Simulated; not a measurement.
# In_Ga (−1) in a 72-atom cell of GaN (P6_3mc), part 2 of 2

Aim: the structure, spin and electronic states of In_Ga in GaN (P6_3mc) with charge −1. The model is a cell of 72 host atoms with 1 Ga taken out and 1 In put in.

Plane-wave PAW DFT, r2SCAN; relaxation and single points of a defect supercell at fixed charge in a uniform background.

So far: Starting point; Relaxing the atoms, r2SCAN.

**3. Levels and charges at this geometry**

Level of this step: plane-wave PAW DFT, r2SCAN; single point of a charged defect supercell on the structure relaxed with r2SCAN; PAW set soft_1.

Defect states can disperse in a cell of this size, so the energy is taken again at a 2×2×2 shifted mesh, on the relaxed structure. This run also reports how far each state near the gap is spread, and the spin density at the nuclei.

The sampling is now a 2×2×2 shifted mesh.

The input, qm1_M1.point/input.yaml:

```yaml
crystal:
  checkpoint: "../qm1_M1.relax.run"
  host: checkpoint
total_charge: -1
basis:
  ecutwfc: 500
  xc_grid: 2
hamiltonian:
  xc: r2scan
  pseudopotentials: { kind: paw, paw: { folder: soft_1 } }
kpoints:
  mp_grid: { grid: [2, 2, 2], shift: [0.5, 0.5, 0.5] }
magnetization:
  spin_polarized: true
  initial_magnetization: 1
  spin_locking: { lock_magnetization: hard }
scf:
  occupations: { method: fermi_dirac, width: 0.01 }
  max_iter: 60
output:
  forces: true
  eigenvalues: true
  charged_corrections:
    epsilon: [5.83, 5.83, 6.02]
    static_epsilon: [10.1, 10.1, 11.19]
    defect_position: [0.444444, 0.555556, 0.499553]
  eigenstates: { localisation: true }
  populations: true
  efg: {}
  band_densities: [{ bands: [v1, v1] }, { bands: [c1, c1] }]
  write_density: true
  write_potential: true
  volumetric_format: npy
checkpoint:
  read: "../qm1_M1.relax.run"
  write: "../qm1_M1.point.run"
  compress: false
  write_wavefunctions: false
  write_every: 100000
```

The run is started by

```
$ dft run input.yaml --threads 8 --pin off --max-ram 15073MiB --backend cpu --events-out ev --progress --plain --runs-dir out
```

Numbers of over 12 decimals in the logs are rounded to 6 here.

Log:

```text
[...]
crystal.checkpoint: the structure is that of <dir>, a `relax` run, at its step 6: its result, under r2scan at a charge of -1 e; 72 atoms read, 0 with a starting moment; crystal.structure_sha256 for this input is
In: output.efg is read without spin–orbit coupling, which moves field gradients at and beside such atoms by some per cent and up to a factor of two; PAW files take it under magnetization.noncollinear and magnetization.spin_orbit
[...]
Crystal: 72 atoms, lattice volume = 818.845 Å³
Basis set: ecut = 500 eV, 20899 PW (Γ), exchange–correlation on 144×144×160 points (8 copies of the dense FFT grid, shifted against one another)
Bands: 397, of which v1, the nominal top of the filled ones, is band 325 counted from 1 (324 counted from 0)
Symmetry: 1 space group operations
[...]
k-points: 4 of 8 (time reversal used)
[...]
Stability of the state it starts from, as read at its close in the collinear treatment: not read, because the mixer in use, unlike msr1, does not test its closes by its own steps (another_mixer); its run was given moments
Starting moments: Σ|m| = 1 μB on 72 of 72 sites; this step starts from the density that it was given
[...]
SCF iter   9: F=-152157.009638 eV  HF=-152157.009638 eV  |F-HF|=2.37e-8  |Δ(HF+E_count)|=   1.43e-8  Δρ=2.12e-6 (↑2.12e-6 ↓2.09e-6)  dr2=7.63e-8  dr2_τ=5.40e-10  dr2_m=5.69e-10  M=1.000 μB ∫|m|=1.087 μB  ethr=1.54e-11  ⟨swp⟩=6.0  Hψ=16097  notcnv=0
SCF 1 converged in 9 iterations: F = -152157.009638 eV  dr2 = 7.63e-8
[...]
this state was not tested for a lower state beside it, because the mixer in use, unlike msr1, does not test its closes by its own steps (another_mixer; see scf.mixing.algorithm and scf.lower_state_search)
SCF converged after 9 iterations
Magnetization: 1.0000 μB (325.0000 up, 324.0000 down)
Absolute magnetization: 1.0431 μB (∫|ρ↑−ρ↓|, with the PAW one-centre terms)
[...]
Per-site moments (μB) at R_I (Å): [(0.00173731, 0.801259), (0.00166147, 0.790080), (0.015742, 0.802291), [... 69 left out ...]
Free energy (F): -152157.009638 eV
[...]
Internal energy: -152157.009638 eV  (E = F + TS)
E sigma→0 (E₀):  -152157.009638 eV
Fermi energy:    13.085528 (↑ 13.713989, ↓ 11.176524) eV
[...]
--- Forces (eV/Å), atoms counted from 1 ---
  atom   1  Ga    -0.01284583     0.00741802    -0.00165026
  atom   2  Ga    -0.00514574    -0.03513199     0.00661787
  [... 7 atoms left out ...]
  atom  10  Ga    -0.00496232    -0.00801847     0.00338178
  atom  11  N      0.01006119     0.06302509    -0.01577347
  [... 14 atoms left out ...]
  atom  26  Ga     0.02157387    -0.00457736     0.00151775
  [... 7 atoms left out ...]
  atom  34  In     0.02702040    -0.00625638     0.00342392
  atom  35  N      0.01184781    -0.01274626    -0.00421358
  [... 4 atoms left out ...]
  atom  40  N      0.00415140     0.00652649     0.00259873
  [... 2 atoms left out ...]
  atom  43  N     -0.05400355    -0.04594898    -0.00488847
  [... 14 atoms left out ...]
  atom  58  Ga     0.01824771    -0.00853184     0.00640326
  [... 7 atoms left out ...]
  atom  66  Ga     0.02887539     0.02165720     0.01038369
  [... 6 atoms left out ...]
  max |Σ_I F_I| component: 2.48e-3 eV/Å
--- PAW observables at the nuclei: V_zz in 10²¹ V/m², potentials from the cell's mean, atoms counted from 1 ---
  [... 2 lines on atoms farther from the defect left out ...]
  atom   2  Ga V_zz =    +1.686009   η = 0.4430   by run symmetry: allowed
            electrostatic potential = -4135.517894 V   contact ρ = 191345.781148 e/Å³   contact ρ_s (e/Å³): all electrons +0.607103, valence +0.598744
  [... 14 lines on atoms farther from the defect left out ...]
  atom  10  Ga V_zz =    +1.608766   η = 0.5393   by run symmetry: allowed
[...]
atom  11  N  V_zz =    -0.754369   η = 0.3004   by run symmetry: allowed
[...]
atom  26  Ga V_zz =    +1.574699   η = 0.5608   by run symmetry: allowed
[...]
atom  34  In V_zz =    +1.390201   η = 0.3811   by run symmetry: allowed
[...]
atom  35  N  V_zz =    -0.676161   η = 0.4325   by run symmetry: allowed
[...]
atom  40  N  V_zz =    -0.498509   η = 0.1644   by run symmetry: allowed
[...]
atom  43  N  V_zz =    -0.753819   η = 0.2967   by run symmetry: allowed
[...]
atom  58  Ga V_zz =    +1.596377   η = 0.5359   by run symmetry: allowed
[...]
atom  66  Ga V_zz =    +1.698803   η = 0.4396   by run symmetry: allowed
[...]
F Makov-Payne    = n/a  (the rows are of the electrons' constant alone; dft place-levels tells what screens the charge)
[...]
--- Band table (eV; the first three rows and the last of 8) ---
[...]
[... further k-points left out ...]
--- Löwdin populations: 72 sites ---
  site symbol       q [e]    m [muB]
     0     Ga     12.1657     0.0092
     1     Ga     12.1728     0.0108
  [... 7 atoms left out ...]
     9     Ga     12.1729     0.0107
    10      N      5.8576     0.0234
  [... 14 atoms left out ...]
    25     Ga     12.1724     0.0101
  [... 7 atoms left out ...]
    33     In     12.0107     0.0279
    34      N      5.8575     0.0221
  [... 4 atoms left out ...]
    39      N      5.8550     0.0249
  [... 2 atoms left out ...]
    42      N      5.8576     0.0234
  [... 14 atoms left out ...]
    57     Ga     12.1724     0.0101
  [... 7 atoms left out ...]
    65     Ga     12.1729     0.0107
  [... 6 atoms left out ...]
  spilling = 0.001790 (of n_electrons = 649.000000)
--- Band densities, each state counted as filled ---
  window                                       electrons  max residual (eV)  cut levels
  bands: [v1, v1]                    1.000000 + 1.000000             1.4e-4           0
  bands: [c1, c1]                    1.000000 + 1.000000             1.6e-4           0
```

Run time: 3.8 min. Hardware: 8 threads of Arm Neoverse V1, shared host; peak memory 9.8 GiB.

Under r2SCAN at a 2×2×2 shifted mesh the largest force component on this structure is 0.06 eV/Å.

From eigenstates.tsv, first k-point; energies on the run's zero. The participation number counts the atoms that a state is spread over, of 72; bands count from 0.

| spin | band | energy (eV) | occupation | participation | largest share on | share |
| --- | --- | --- | --- | --- | --- | --- |
| down | 318 | 8.993 | 1.00 | 41.1 | N7 | 0.04 |
| down | 319 | 9.030 | 1.00 | 41.9 | N11 | 0.05 |
| down | 320 | 9.063 | 1.00 | 43.2 | N35 | 0.05 |
| down | 321 | 9.095 | 1.00 | 44.1 | N4 | 0.04 |
| down | 322 | 9.299 | 1.00 | 46.4 | N40 | 0.04 |
| down | 323 | 9.358 | 1.00 | 41.3 | N35 | 0.06 |
| down | 324 | 13.424 | 0.00 | 66.5 | In34 | 0.03 |
| down | 325 | 14.153 | 0.00 | 48.0 | In34 | 0.07 |
| down | 326 | 14.269 | 0.00 | 60.0 | N19 | 0.03 |
| down | 327 | 14.485 | 0.00 | 58.7 | In34 | 0.04 |
| down | 328 | 14.537 | 0.00 | 69.4 | Ga53 | 0.02 |
| up | 319 | 9.001 | 1.00 | 41.3 | N11 | 0.05 |
| up | 320 | 9.034 | 1.00 | 43.4 | N35 | 0.05 |
| up | 321 | 9.067 | 1.00 | 44.1 | N4 | 0.04 |
| up | 322 | 9.270 | 1.00 | 46.6 | N40 | 0.04 |
| up | 323 | 9.329 | 1.00 | 41.7 | N35 | 0.06 |
| up | 324 | 13.363 | 1.00 | 65.6 | In34 | 0.03 |
| up | 325 | 14.087 | 0.00 | 46.5 | In34 | 0.07 |
| up | 326 | 14.217 | 0.00 | 60.0 | N19 | 0.03 |
| up | 327 | 14.436 | 0.00 | 57.1 | In34 | 0.04 |
| up | 328 | 14.496 | 0.00 | 69.4 | Ga49 | 0.02 |
| up | 329 | 14.565 | 0.00 | 64.1 | N67 | 0.03 |

Valence electrons by atom (Löwdin), nearest atoms first, with the excess over far atoms of the same element, which can also hold differences between inequivalent host sites (the log counts sites from 0):

| atom | distance from the centre (Å) | electrons | excess |
| --- | --- | --- | --- |
| In34 | 0.01 | 12.011 | - |
| N35 | 2.10 | 5.858 | 0.028 |
| N43 | 2.11 | 5.858 | 0.028 |
| N11 | 2.11 | 5.858 | 0.028 |
| N40 | 2.11 | 5.855 | 0.025 |
| Ga58 | 3.20 | 12.172 | 0.007 |
| Ga26 | 3.20 | 12.172 | 0.007 |
| Ga66 | 3.21 | 12.173 | 0.007 |

The atoms' spheres hold 0.60 of the 1 μB, none over 0.03 μB.

Contact couplings A = (2/3) μ0 ge μB gN μN ρs / (2S h), for each element's most abundant magnetic isotope:

| atom | isotope | distance from the centre (Å) | contact spin density (e/Å³) | A (MHz) |
| --- | --- | --- | --- | --- |
| In34 | 115In | 0.01 | 3.20 | 467.7 |
| Ga18 | 69Ga | 5.51 | 0.732 | 116.6 |
| Ga61 | 69Ga | 5.51 | 0.731 | 116.6 |
| Ga29 | 69Ga | 5.51 | 0.731 | 116.5 |
| Ga37 | 69Ga | 3.21 | 0.719 | 114.6 |
| Ga38 | 69Ga | 5.18 | 0.714 | 113.9 |
| Ga45 | 69Ga | 3.22 | 0.695 | 110.8 |
| Ga13 | 69Ga | 3.22 | 0.692 | 110.3 |
| Ga53 | 69Ga | 5.51 | 0.687 | 109.5 |
| Ga9 | 69Ga | 3.22 | 0.652 | 103.9 |

Spin density in the ac plane at fractional y = 0.556, through the centre, with atoms of Ga and N and In within 0.45 Å of it.

Ten even steps from '_' (-0.64 × 1e-2 e/Å³) to '@' (4.15 × 1e-2 e/Å³), each cell a mean:
```
......__................__................__..........
......................................................
......................................................
......................................................
......................................................
......................................................
....--==--..........::--==--..........::--==::........
..::==++==..........::##@@++..........::++++--........
....::--::............::--::............::--::........
......................................................
..................::........::::......................
....____..............____..............____..........
......__................__................__..........
......................................................
......................................................
......................................................
......................................................
......................................................
....--==::..........::--==--............--==::........
..::==++--..........::====--..........::====--........
....::::::............::::..............::::::........
......................................................
......................................................
....____..............____..............____..........
```
Columns run along a (9.5 Å), rows up along c (10.4 Å). Atoms in or near the plane, at fractional coordinates: Ga at (0.11, 0.50), N at (0.11, 0.19), Ga at (0.11, 0.00), N at (0.11, 0.69), In at (0.44, 0.50), N at (0.44, 0.19), Ga at (0.44, 0.00), N at (0.44, 0.70), Ga at (0.78, 0.50), N at (0.78, 0.19), Ga at (0.78, 0.00), N at (0.78, 0.69).

Valence density in the ac plane at fractional y = 0.556, through the centre, with atoms of Ga and N and In within 0.45 Å of it. It is the smooth field of the valence electrons, not physical close to the nuclei.

Ten steps, logarithmic in the rise over the least value, from '_' (0 e/Å³) to '@' (31 e/Å³), each cell a mean:
```
..--##%%++::........--##%%++::........--##%%**::......
....::--::............::--::............::--::........
______________..________________....______________....
______________________________________________________
______________________......__________________________
....::::::..........::------............::::::........
..--==++==::......::--++++==::........--==++==::......
..--++++==::..____..--==++==::..____..--++++==::..____
..::--==--..________::----::..______..::--==--..______
__..::::::..________..::::....________..::::::..______
__::==++--..______..--++++==::________::==++--..______
..==%%@@**::..____::++**##**--..____..==%%@@##::..____
..==##%%++::........==****++--........--##%%**::......
....::--::..........::--==--............::--::........
________________________..________..______________....
______________________________________________________
______________________________________________________
....::::::............::::::............::::::........
..--======::........--==++==::........--======::......
..--++++==::..____..--++++==::..____..--++++==::..____
..::====--..______..::--==--..______..::====--..______
__..::::::..________..::::....________..::::::..______
__::==++--..________::==++--..________::==++--..______
..==%%@@**::..____..==%%@@**::..____..==%%@@##::..____
```
Columns run along a (9.5 Å), rows up along c (10.4 Å). Atoms in or near the plane, at fractional coordinates: Ga at (0.11, 0.50), N at (0.11, 0.19), Ga at (0.11, 0.00), N at (0.11, 0.69), In at (0.44, 0.50), N at (0.44, 0.19), Ga at (0.44, 0.00), N at (0.44, 0.70), Ga at (0.78, 0.50), N at (0.78, 0.19), Ga at (0.78, 0.00), N at (0.78, 0.69).

Electrostatic potential energy in the ac plane at fractional y = 0.556, through the centre, with atoms of Ga and N and In within 0.45 Å of it. With pseudopotentials it is smooth inside the atoms' cores, unlike the true potential.

Ten even steps from '_' (-33 eV) to '@' (38 eV), each cell a mean:
```
++**@@@@##++++****++++%%@@##++++****++++%%@@##++++****
++++++++++++******++++++++++++******++++++++++++******
****++++++************++++++************++++++********
******************************************************
************++++++************++++++++**********++++++
++**++++++++++====++++==--==++++====++**++++++++++====
++==..__::++++++++++--____..++++++++++==..__::++++++++
**--____..++**++****==____::++**++****--____..++**++++
**++--::==**********++====++**********++--::==********
**++++==++**********++======++********++++==++++******
++++**##++++******++::......==++****++++**##++++++****
++**@@@@%%++++**++==..__..__::++****++**@@@@%%++++****
++**@@@@##++++****==..____..--++****++++%%@@%%++++****
++++++++++++******++--::::::==******++++++++++++******
****++++++**********++++++++************++++++********
******************************************************
++**********++++++************++++++************++++++
++**++++++++++====++**++++++++++====++**++++++++++====
++==..__::++++++++++==..__::++++++++++==..__::++++++++
**--____..++++++++**--____..++**++++**--____..++**++++
**++::::==**********++--::==**********++--::--********
**++++==++**********++++==++**********++++==++********
++++**##++++******++++**##++++++****++++**##++++++****
++**@@@@%%++++****++**@@@@%%++++****++**@@@@%%++++****
```
Columns run along a (9.5 Å; values clipped at the 3rd and 97th percentile), rows up along c (10.4 Å). Atoms in or near the plane, at fractional coordinates: Ga at (0.11, 0.50), N at (0.11, 0.19), Ga at (0.11, 0.00), N at (0.11, 0.69), In at (0.44, 0.50), N at (0.44, 0.19), Ga at (0.44, 0.00), N at (0.44, 0.70), Ga at (0.78, 0.50), N at (0.78, 0.19), Ga at (0.78, 0.00), N at (0.78, 0.69).

From the caveats of place-levels on the r2SCAN run of this state at a 2×2×2 shifted mesh, each cut to its opening words:

- charge −1 (1 μB): it parts from the run at its places by a charge that spreads by about 3.1 Å along one vector (1.4 Å or more is wide), by its potential at epsilon [5.83, 5.83, [...]
- charge −1 (1 μB): a band-filling correction moves a carrier to the host's band edge, which changes its energy by -1.229 eV
- charge −1 (1 μB): its moments are held at its close (magnetization.spin_locking), by a field of 0.278 eV a Bohr magneton, and its energy and levels are of the state that this [...]
- charge −1 (1 μB): flagged: stability check not made

**4. Summary of results**

* charge: −1
* total moment: 1.00 μB, locked in the input
* energy gained in the first finished relaxation of this state as set up: 2.91 eV, from the randomly displaced start
* largest displacement from the ideal sites: 0.17 Å
* neighbours of In34: N 2.10, N 2.10, N 2.10, N 2.12, Ga 3.20, Ga 3.20, Ga 3.21, Ga 3.21, Ga 3.21, Ga 3.21, N 3.22, Ga 3.22, Ga 3.22, Ga 3.22 Å
* move of In34 off its site: 0.01 Å
* states at the filling edge: highest filled above lowest empty

**Reading.** At charge −1 the cell relaxes by 2.91 eV from its start (a figure that depends in part on that start) in its first finished relaxation; after the last one (r2SCAN) atoms stand up to 0.17 Å from the ideal sites. place-levels (r2SCAN) holds charge −1 at 1 μB, and puts (0/−1) at 2.37 eV (with band filling) above the valence top, with a gap of 2.35 eV. The energy fell by 2.909 eV from the randomly displaced start; against the sites as typed, N40 ends farthest off, by 0.17 Å, once the mean shift is taken out. Against a neutral run at the same places, place-levels reads the difference in charge as wide (3.06 Å where it is widest against the cell, wide from 1.43 Å); the carrier so read can be that of either run. Under r2SCAN at a 2×2×2 shifted mesh, the highest filled level lies above the lowest empty one, over k-points or spin channels, under a smearing of 0.01 eV. Under r2SCAN at a 2×2×2 shifted mesh, the place-levels run that reads this state adds a band-filling term of -1.23 eV, which it does where it finds carriers beyond a band edge of the host. Under r2SCAN the spin or a carrier reads as spread out; as far as it is, those hyperfine couplings shrink as the cell grows and aren't those of a centre alone. What this leaves open: r2SCAN makes the gap too small and tends to spread out bound carriers; spin–orbit coupling, which can matter with heavy atoms, is left out.

[Logs are printed without paths, hosts, clocks, repeated set-up lines and the standing remarks that a program may print on its own settings, such as how far it seeks lower states.]

[Hosts, paths, dates, database ids (printed as entryN), source tags and the programs' standing remarks are cut or masked in the printed files.]

[A defect's name tells the site on which it was built; relaxed atoms can leave that site.]

[For some hosts the program warned that the k-mesh of the response run may be too coarse for force constants and the static dielectric constant; such warnings are not shown here.]
